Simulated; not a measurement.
## AlP: band edges against volume

How does the volume move the gap of AlP?

Method: DFT LDA, scalar-relativistic, plane waves, PAW.

This is a report of a sequence of runs, with most program output left out.

The database entry behind the starting cell differs from later determinations by our own check (0.1 to 0.3 % short, probably kX units), so it need not match the best structure at ambient conditions.

### Step 1. The structure

Symmetry: F-43m, No. 216, cubic system. The conventional cell has a = 5.451 Å, b = 5.451 Å, c = 5.451 Å, α = 90.00°, β = 90.00°, γ = 90.00°. Al has 4 P at 2.36 Å nearest. Nearest to P lie 4 Al at 2.36 Å. Farther neighbours are not listed.

### Step 2. The cell as tabulated

The cell keeps its given size, so that the results do not carry the functional's error in volume. Symmetry or small forces leave the ions in place.

input.yaml

```yaml
crystal:
  lattice:
    - [0.0, 2.7255, 2.7255]
    - [2.7255, 0.0, 2.7255]
    - [2.7255, 2.7255, 0.0]
  atoms:
    - { symbol: Al, position: [0.0, 0.0, 0.0] }
    - { symbol: P, position: [0.75, 0.75, 0.75] }
kpoints:
  mp_grid: { grid: [8, 8, 8] }
hamiltonian:
  xc: lda
scf:
  occupations: { method: gaussian, width: 0.02 }
output:
  forces: true
  stress: true
  eigenvalues: true
  populations: true
```

On the command line:

```bash
$ dft run input.yaml --threads 4 --pin off --max-ram 8192MiB --backend cpu --events-out ev --progress --plain --runs-dir out
```

The job ended after 0.46 s (4 threads of Arm Neoverse V2, shared host; peak memory 0.29 GiB).

Numbers from this step:

* free energy: -1240.0404 eV
* pressure: -0.8308 GPa
* energy per atom: -620.0202 eV
* volume per atom: 20.25 Å³
* VBM k: 0, 0, 0
* CBM k: 0, -0.5, -0.5
* gap on the ground-state mesh: 1.437 eV
* direct gap on the ground-state mesh: 3.148 eV

At this level the gap is 1.44 eV on the k-mesh of the self-consistent run, which can miss the band edges.

### Step 3. Another volume, V/V0 1.06

The next volume of the series.

The cell differs from the one that the last finished run ended in (a 3.854 → 3.930 Å, b 3.854 → 3.930 Å, c 3.854 → 3.930 Å).

input.yaml, the sections that differ from step 2:

```yaml
crystal:
  lattice:
    - [0.0, 2.7789547475, 2.7789547475]
    - [2.7789547475, 0.0, 2.7789547475]
    - [2.7789547475, 2.7789547475, 0.0]
  atoms:
    - { symbol: Al, position: [0.0, 0.0, 0.0] }
    - { symbol: P, position: [0.75, 0.75, 0.75] }
output:
  forces: true
  stress: true
  eigenvalues: true
# kpoints, hamiltonian, scf: as in step 2
```

Wall time 0.38 s (4 threads); peak memory 0.28 GiB; 1.1 s of CPU time.

Numbers from this step:

* free energy: -1239.9921 eV
* pressure: -5.296 GPa
* energy per atom: -619.9961 eV
* volume per atom: 21.46 Å³
* gap on the ground-state mesh: 1.542 eV
* direct gap on the ground-state mesh: 2.658 eV

For the gap on the ground-state mesh, step 2 gave 1.44 eV; this run, with V/V0 1.06, gives 1.54 eV.

### Step 4. Bands over the whole zone, band mesh 14×14×14, V/V0 1.06

Transport needs the bands over the whole zone. They are solved at fixed density on 14×14×14 points, with empty bands.

input.yaml, the sections that differ from step 3:

```yaml
kpoints:
  mp_grid: { grid: [8, 8, 8] }
  band_path:
    path:
      - [[0.0, 0.0, 0.0], [-0.5, -0.5, 0.0], [-0.375, -0.375, 0.25]]
      - [[-0.375, 0.0, 0.375], [0.0, 0.0, 0.0], [0.0, 0.0, 0.5], [-0.5, -0.25, 0.25], [-0.5, -0.5, 0.0]]
    npoints: 8
scf:
  occupations: { method: gaussian, width: 0.01 }
  n_extra_bands: 8
output:
  eigenvalues: true
  boltztrap: { nscf_kmesh: [14, 14, 14] }
checkpoint:
  read: start.run
  write: ck
  compress: false
  write_wavefunctions: false
  write_every: 100000
# crystal, hamiltonian: as in step 3
```

Run time: 1.3 s. Hardware: 4 threads; peak memory 0.27 GiB.

The electronic bands at the labelled points (eV, zero at the Fermi level of the run; v1 is the highest filled band, c1 the lowest empty one):

```tsv
point	v3	v2	v1	c1	c2	c3	c4
Γ	-0.77	-0.77	-0.77	1.89	3.63	3.63	3.63
halfway	-3.67	-2.00	-2.00	1.96	3.10	6.01	6.01
X	-5.95	-2.78	-2.78	0.77	1.57	9.66	9.66
halfway	-5.87	-3.32	-2.69	1.12	2.28	8.74	8.96
U	-5.69	-4.03	-2.42	1.57	4.13	7.36	7.54
jump to K	-5.69	-4.03	-2.42	1.57	4.13	7.36	7.54
halfway	-4.16	-2.63	-1.18	3.20	4.22	4.53	5.10
Γ	-0.77	-0.77	-0.77	1.89	3.63	3.63	3.63
halfway	-3.89	-1.20	-1.20	2.19	4.21	4.21	5.67
L	-6.12	-1.51	-1.51	1.69	3.94	3.94	7.14
halfway	-5.79	-3.28	-2.19	2.99	3.56	5.83	6.62
W	-5.60	-3.79	-3.45	3.43	4.80	5.20	5.29
halfway	-5.80	-3.30	-3.15	1.80	2.65	7.49	7.83
X	-5.95	-2.78	-2.78	0.77	1.57	9.66	9.66
```

On this path the gap is indirect, 1.54 eV, with the valence top at Γ and the conduction bottom at X. The least direct gap is 2.66 eV.

### Step 5. Curvature at the band edges, V/V0 1.06

Central differences along 13 directions give the curvature at each extremum. Two step lengths are used, which the caption names.

input.yaml, the sections that differ from step 4:

```yaml
kpoints:
  mp_grid: { grid: [8, 8, 8] }
output:
  eigenvalues: true
  eigenstates:
    kpoints:
      - [0.0, -0.5, -0.5]
      - [0.0, -0.496461725, -0.496461725]
      - [0.003538275, -0.5, -0.496461725]
      - [0.003538275, -0.496461725, -0.5]
      - [0.002501938, -0.497498062, -0.494996123]
      - [-0.002501938, -0.497498062, -0.5]
      - [0.002501938, -0.494996123, -0.497498062]
      - [-0.002501938, -0.5, -0.497498062]
      [... 151 more points cut here ...]
# crystal, hamiltonian, scf, checkpoint: as in step 4
```

It took 1.4 s on 4 threads; peak memory 0.28 GiB; 5.1 s of CPU time.

Numbers from this step:

```
gap                             : 1.542 eV
least direct gap at the extrema : 2.658 eV
```

Principal masses from central differences at 0.008 and 0.03 1/Å; none where several bands meet, where no mass tensor could be fitted or where the gap at the point is too small for a parabola. Band extrema:

```tsv
band	point	k1	k2	k3	valleys in the zone	degeneracy	E - E_VBM (eV)	direct gap there (eV)	m1 (m_e)	m2 (m_e)	m3 (m_e)	DOS mass of one valley (m_e)	conductivity mass (m_e)	non-parabolicity (1/eV)
conduction	X	0	-0.5	-0.5	3	1	1.542	3.549	0.251	0.251	0.831	0.374	0.327	-
conduction	L	0	0	-0.5	4	1	2.461	3.196	0.171	0.171	1.67	0.366	0.244	-
valence	Γ	0	0	0	1	3	0	2.658	-	-	-	-	-	-
```

Cartesian directions of the cell. Directional masses, by row:

```tsv
band	point	branch from the edge	offset from the edge (eV)	m along 100 (m_e)	m along 010 (m_e)	m along 001 (m_e)	m along 110 (m_e)	m along 101 (m_e)	m along 011 (m_e)	m along 111 (m_e)
conduction	X	1	0	0.829	0.251	0.251	0.385	0.385	0.251	0.327
conduction	L	1	0	0.244	0.244	0.244	0.427	0.171	0.171	0.19
valence	Γ	1	0	0.561	0.561	0.561	6.26	6.26	6.26	1.43
valence	Γ	2	0	0.561	0.561	0.561	0.561	0.561	0.561	1.43
valence	Γ	3	0	0.173	0.173	0.173	0.135	0.135	0.135	0.126
```

Band alignment, in eV, zero at the valence-band maximum:

```tsv
	energy (eV)
conduction X	1.54
conduction L	2.46
valence Γ	0.00
valence Γ	0.00
valence Γ	0.00
```

At V/V0 = 1.06 the gap is 1.54 eV, from Γ to X.

### Step 6. Another volume, V/V0 1.03

The cell differs from the one that the last finished run ended in (a 3.930 → 3.893 Å, b 3.930 → 3.893 Å, c 3.930 → 3.893 Å).

input.yaml

```yaml
crystal:
  lattice:
    - [0.0, 2.7524869036, 2.7524869036]
    - [2.7524869036, 0.0, 2.7524869036]
    - [2.7524869036, 2.7524869036, 0.0]
  atoms:
    - { symbol: Al, position: [0.0, 0.0, 0.0] }
    - { symbol: P, position: [0.75, 0.75, 0.75] }
kpoints:
  mp_grid: { grid: [8, 8, 8] }
hamiltonian:
  xc: lda
scf:
  occupations: { method: gaussian, width: 0.02 }
output:
  forces: true
  stress: true
  eigenvalues: true
```

It took 0.39 s on 4 threads; peak memory 0.28 GiB; 1.1 s of CPU time.

The run ends at a pressure of -3.24 GPa.

### Step 7. Band mesh and path, band mesh 16×16×16, V/V0 1.03

input.yaml, the sections that differ from step 6:

```yaml
kpoints:
  mp_grid: { grid: [8, 8, 8] }
  band_path:
    path:
      - [[0.0, 0.0, 0.0], [-0.5, -0.5, 0.0], [-0.375, -0.375, 0.25]]
      - [[-0.375, 0.0, 0.375], [0.0, 0.0, 0.0], [0.0, 0.0, 0.5], [-0.5, -0.25, 0.25], [-0.5, -0.5, 0.0]]
    npoints: 8
scf:
  occupations: { method: gaussian, width: 0.01 }
  n_extra_bands: 8
output:
  eigenvalues: true
  boltztrap: { nscf_kmesh: [16, 16, 16] }
checkpoint:
  read: start.run
  write: ck
  compress: false
  write_wavefunctions: false
  write_every: 100000
# crystal, hamiltonian: as in step 6
```

Run time: 1.5 s. Hardware: 4 threads; peak memory 0.28 GiB; 5.2 s of CPU time.

The electronic bands at the labelled points (eV, zero at the Fermi level of the run; v1 is the highest filled band, c1 the lowest empty one):

```tsv
point	v3	v2	v1	c1	c2	c3	c4
Γ	-0.75	-0.75	-0.75	2.15	3.69	3.69	3.69
halfway	-3.66	-2.01	-2.01	1.99	3.18	6.14	6.14
X	-6.02	-2.81	-2.81	0.75	1.59	9.92	9.92
halfway	-5.93	-3.38	-2.72	1.11	2.32	8.94	9.21
U	-5.74	-4.11	-2.45	1.58	4.21	7.51	7.72
jump to K	-5.74	-4.11	-2.45	1.58	4.21	7.51	7.72
halfway	-4.18	-2.66	-1.16	3.34	4.32	4.61	5.22
Γ	-0.75	-0.75	-0.75	2.15	3.69	3.69	3.69
halfway	-3.91	-1.18	-1.18	2.33	4.28	4.28	5.87
L	-6.21	-1.50	-1.50	1.82	3.98	3.98	7.25
halfway	-5.87	-3.32	-2.21	3.06	3.62	5.96	6.75
W	-5.64	-3.86	-3.51	3.46	4.97	5.25	5.42
halfway	-5.86	-3.35	-3.21	1.81	2.70	7.65	8.01
X	-6.02	-2.81	-2.81	0.75	1.59	9.92	9.92
```

The path shows an indirect gap of 1.49 eV (valence top at Γ, conduction bottom at X). The least direct gap is 2.90 eV.

### Step 8. Curvature at the band edges, V/V0 1.03

input.yaml, the sections that differ from step 7:

```yaml
kpoints:
  mp_grid: { grid: [8, 8, 8] }
output:
  eigenvalues: true
  eigenstates:
    kpoints:
      - [0.0, -0.5, -0.5]
      - [0.0, -0.496495425, -0.496495425]
      - [0.003504575, -0.5, -0.496495425]
      - [0.003504575, -0.496495425, -0.5]
      - [0.002478109, -0.497521891, -0.495043782]
      - [-0.002478109, -0.497521891, -0.5]
      - [0.002478109, -0.495043782, -0.497521891]
      - [-0.002478109, -0.5, -0.497521891]
      [... 98 more points cut here ...]
# crystal, hamiltonian, scf, checkpoint: as in step 7
```

Elapsed: 1.1 s, on 4 threads; peak memory 0.28 GiB.

At V/V0 = 1.03 the gap is 1.49 eV, from Γ to X, against 1.54 eV (Γ to X) at 1.06.

### Step 9. Another volume, V/V0 0.97

The cell differs from the one that the last finished run ended in (a 3.893 → 3.816 Å, b 3.893 → 3.816 Å, c 3.893 → 3.816 Å).

input.yaml

```yaml
crystal:
  lattice:
    - [0.0, 2.6979678146, 2.6979678146]
    - [2.6979678146, 0.0, 2.6979678146]
    - [2.6979678146, 2.6979678146, 0.0]
  atoms:
    - { symbol: Al, position: [0.0, 0.0, 0.0] }
    - { symbol: P, position: [0.75, 0.75, 0.75] }
kpoints:
  mp_grid: { grid: [8, 8, 8] }
hamiltonian:
  xc: lda
scf:
  occupations: { method: gaussian, width: 0.02 }
output:
  forces: true
  stress: true
  eigenvalues: true
```

The job ended after 0.38 s (4 threads; peak memory 0.27 GiB).

The run ends at a pressure of 1.98 GPa.

### Step 10. Band mesh and path, band mesh 16×16×16, V/V0 0.97

input.yaml, the sections that differ from step 9:

```yaml
kpoints:
  mp_grid: { grid: [8, 8, 8] }
  band_path:
    path:
      - [[0.0, 0.0, 0.0], [-0.5, -0.5, 0.0], [-0.375, -0.375, 0.25]]
      - [[-0.375, 0.0, 0.375], [0.0, 0.0, 0.0], [0.0, 0.0, 0.5], [-0.5, -0.25, 0.25], [-0.5, -0.5, 0.0]]
    npoints: 8
scf:
  occupations: { method: gaussian, width: 0.01 }
  n_extra_bands: 8
output:
  eigenvalues: true
  boltztrap: { nscf_kmesh: [16, 16, 16] }
checkpoint:
  read: start.run
  write: ck
  compress: false
  write_wavefunctions: false
  write_every: 100000
# crystal, hamiltonian: as in step 9
```

Run time: 1.4 s. Hardware: 4 threads; peak memory 0.28 GiB; 5 s of CPU time.

The electronic bands at the labelled points (eV, zero at the Fermi level of the run; v1 is the highest filled band, c1 the lowest empty one):

```tsv
point	v3	v2	v1	c1	c2	c3	c4
Γ	-0.69	-0.69	-0.69	2.72	3.83	3.83	3.83
halfway	-3.63	-2.04	-2.04	2.06	3.31	6.42	6.42
X	-6.16	-2.88	-2.88	0.69	1.63	10.49	10.49
halfway	-6.07	-3.50	-2.78	1.08	2.40	9.34	9.72
U	-5.86	-4.29	-2.49	1.59	4.37	7.81	8.10
jump to K	-5.86	-4.29	-2.49	1.59	4.37	7.81	8.10
halfway	-4.21	-2.73	-1.12	3.62	4.53	4.79	5.52
Γ	-0.69	-0.69	-0.69	2.72	3.83	3.83	3.83
halfway	-3.96	-1.15	-1.15	2.63	4.42	4.42	6.32
L	-6.42	-1.48	-1.48	2.11	4.05	4.05	7.48
halfway	-6.04	-3.40	-2.24	3.19	3.78	6.21	7.02
W	-5.74	-4.03	-3.65	3.53	5.32	5.34	5.68
halfway	-5.98	-3.47	-3.32	1.82	2.80	8.00	8.39
X	-6.16	-2.88	-2.88	0.69	1.63	10.49	10.49
```

On this path the gap is indirect, 1.38 eV, with the valence top at Γ and the conduction bottom at X. The least direct gap is 3.41 eV.

### Step 11. Curvature at the band edges, V/V0 0.97

input.yaml, the sections that differ from step 10:

```yaml
kpoints:
  mp_grid: { grid: [8, 8, 8] }
output:
  eigenvalues: true
  eigenstates:
    kpoints:
      - [0.0, -0.5, -0.5]
      - [0.0, -0.496564841, -0.496564841]
      - [0.003435159, -0.5, -0.496564841]
      - [0.003435159, -0.496564841, -0.5]
      - [0.002429024, -0.497570976, -0.495141951]
      - [-0.002429024, -0.497570976, -0.5]
      - [0.002429024, -0.495141951, -0.497570976]
      - [-0.002429024, -0.5, -0.497570976]
      [... 98 more points cut here ...]
# crystal, hamiltonian, scf, checkpoint: as in step 10
```

The job ended after 1 s (4 threads; peak memory 0.27 GiB).

Principal masses from central differences at 0.008 and 0.03 1/Å; none where several bands meet, where no mass tensor could be fitted or where the gap at the point is too small for a parabola. Band extrema:

```tsv
band	point	k1	k2	k3	valleys in the zone	degeneracy	E - E_VBM (eV)	direct gap there (eV)	m1 (m_e)	m2 (m_e)	m3 (m_e)	DOS mass of one valley (m_e)	conductivity mass (m_e)	non-parabolicity (1/eV)
conduction	X	0	-0.5	-0.5	3	1	1.378	3.566	0.238	0.238	0.754	0.35	0.309	-
valence	Γ	0	0	0	1	3	0	3.41	-	-	-	-	-	-
```

At V/V0 = 0.97 the gap is 1.38 eV, from Γ to X, against 1.49 eV (Γ to X) at 1.03.

### Step 12. Another volume, V/V0 0.94

The cell differs from the one that the last finished run ended in (a 3.816 → 3.776 Å, b 3.816 → 3.776 Å, c 3.816 → 3.776 Å).

input.yaml

```yaml
crystal:
  lattice:
    - [0.0, 2.6698619393, 2.6698619393]
    - [2.6698619393, 0.0, 2.6698619393]
    - [2.6698619393, 2.6698619393, 0.0]
  atoms:
    - { symbol: Al, position: [0.0, 0.0, 0.0] }
    - { symbol: P, position: [0.75, 0.75, 0.75] }
kpoints:
  mp_grid: { grid: [8, 8, 8] }
hamiltonian:
  xc: lda
scf:
  occupations: { method: gaussian, width: 0.02 }
output:
  forces: true
  stress: true
  eigenvalues: true
```

Run time: 0.37 s. Hardware: 4 threads; peak memory 0.28 GiB; 1.1 s of CPU time.

The run ends at a pressure of 5.26 GPa.

### Step 13. Band mesh and path, band mesh 16×16×16, V/V0 0.94

input.yaml, the sections that differ from step 12:

```yaml
kpoints:
  mp_grid: { grid: [8, 8, 8] }
  band_path:
    path:
      - [[0.0, 0.0, 0.0], [-0.5, -0.5, 0.0], [-0.375, -0.375, 0.25]]
      - [[-0.375, 0.0, 0.375], [0.0, 0.0, 0.0], [0.0, 0.0, 0.5], [-0.5, -0.25, 0.25], [-0.5, -0.5, 0.0]]
    npoints: 8
scf:
  occupations: { method: gaussian, width: 0.01 }
  n_extra_bands: 8
output:
  eigenvalues: true
  boltztrap: { nscf_kmesh: [16, 16, 16] }
checkpoint:
  read: start.run
  write: ck
  compress: false
  write_wavefunctions: false
  write_every: 100000
# crystal, hamiltonian: as in step 12
```

The job ended after 1.4 s (4 threads; peak memory 0.27 GiB; 4.9 s of CPU time).

The electronic bands at the labelled points (eV, zero at the Fermi level of the run; v1 is the highest filled band, c1 the lowest empty one):

```tsv
point	v3	v2	v1	c1	c2	c3	c4
Γ	-0.66	-0.66	-0.66	3.03	3.91	3.91	3.91
halfway	-3.62	-2.05	-2.05	2.09	3.36	6.57	6.57
X	-6.24	-2.91	-2.91	0.66	1.65	10.79	10.79
halfway	-6.14	-3.56	-2.81	1.07	2.44	9.55	9.95
U	-5.92	-4.39	-2.51	1.59	4.45	7.96	8.31
jump to K	-5.92	-4.39	-2.51	1.59	4.45	7.96	8.31
halfway	-4.23	-2.76	-1.09	3.75	4.63	4.89	5.68
Γ	-0.66	-0.66	-0.66	3.03	3.91	3.91	3.91
halfway	-3.99	-1.13	-1.13	2.79	4.50	4.50	6.56
L	-6.54	-1.46	-1.46	2.26	4.09	4.09	7.60
halfway	-6.13	-3.44	-2.26	3.24	3.87	6.34	7.17
W	-5.79	-4.12	-3.73	3.57	5.39	5.51	5.82
halfway	-6.05	-3.53	-3.38	1.82	2.86	8.18	8.59
X	-6.24	-2.91	-2.91	0.66	1.65	10.79	10.79
```

On this path the gap is indirect, 1.31 eV, with the valence top at Γ and the conduction bottom at X. The least direct gap is 3.57 eV.

### Step 14. Curvature at the band edges, V/V0 0.94

input.yaml, the sections that differ from step 13:

```yaml
kpoints:
  mp_grid: { grid: [8, 8, 8] }
output:
  eigenvalues: true
  eigenstates:
    kpoints:
      - [0.0, -0.5, -0.5]
      - [0.0, -0.496600626, -0.496600626]
      - [0.003399374, -0.5, -0.496600626]
      - [0.003399374, -0.496600626, -0.5]
      - [0.00240372, -0.49759628, -0.495192559]
      - [-0.00240372, -0.49759628, -0.5]
      - [0.00240372, -0.495192559, -0.49759628]
      - [-0.00240372, -0.5, -0.49759628]
      [... 98 more points cut here ...]
# crystal, hamiltonian, scf, checkpoint: as in step 13
```

Run time: 1 s. Hardware: 4 threads; peak memory 0.28 GiB; 3.5 s of CPU time.

At V/V0 = 0.94 the gap is 1.31 eV, from Γ to X, against 1.38 eV (Γ to X) at 0.97.

### Step 15. Another volume, V/V0 0.9

The cell differs from the one that the last finished run ended in (a 3.776 → 3.721 Å, b 3.776 → 3.721 Å, c 3.776 → 3.721 Å).

input.yaml

```yaml
crystal:
  lattice:
    - [0.0, 2.6314413177, 2.6314413177]
    - [2.6314413177, 0.0, 2.6314413177]
    - [2.6314413177, 2.6314413177, 0.0]
  atoms:
    - { symbol: Al, position: [0.0, 0.0, 0.0] }
    - { symbol: P, position: [0.75, 0.75, 0.75] }
kpoints:
  mp_grid: { grid: [8, 8, 8] }
hamiltonian:
  xc: lda
scf:
  occupations: { method: gaussian, width: 0.02 }
output:
  forces: true
  stress: true
  eigenvalues: true
```

Run time: 0.37 s. Hardware: 4 threads; peak memory 0.27 GiB; 1 s of CPU time.

The run ends at a pressure of 10.51 GPa.

### Step 16. Band mesh and path, band mesh 16×16×16, V/V0 0.9

input.yaml, the sections that differ from step 15:

```yaml
kpoints:
  mp_grid: { grid: [8, 8, 8] }
  band_path:
    path:
      - [[0.0, 0.0, 0.0], [-0.5, -0.5, 0.0], [-0.375, -0.375, 0.25]]
      - [[-0.375, 0.0, 0.375], [0.0, 0.0, 0.0], [0.0, 0.0, 0.5], [-0.5, -0.25, 0.25], [-0.5, -0.5, 0.0]]
    npoints: 8
scf:
  occupations: { method: gaussian, width: 0.01 }
  n_extra_bands: 8
output:
  eigenvalues: true
  boltztrap: { nscf_kmesh: [16, 16, 16] }
checkpoint:
  read: start.run
  write: ck
  compress: false
  write_wavefunctions: false
  write_every: 100000
# crystal, hamiltonian: as in step 15
```

It took 1.4 s on 4 threads; peak memory 0.27 GiB; 4.8 s of CPU time.

(Continued in part 2 of 2.)

[Launcher and loader lines and one remark on files are left out of these logs.]

[Logs are printed without paths, hosts, clocks, repeated set-up lines and the standing remarks that a program may print on its own settings, such as how far it seeks lower states.]

[Hosts, paths, dates, database ids (printed as entryN), source tags and the programs' standing remarks are cut or masked in the printed files.]
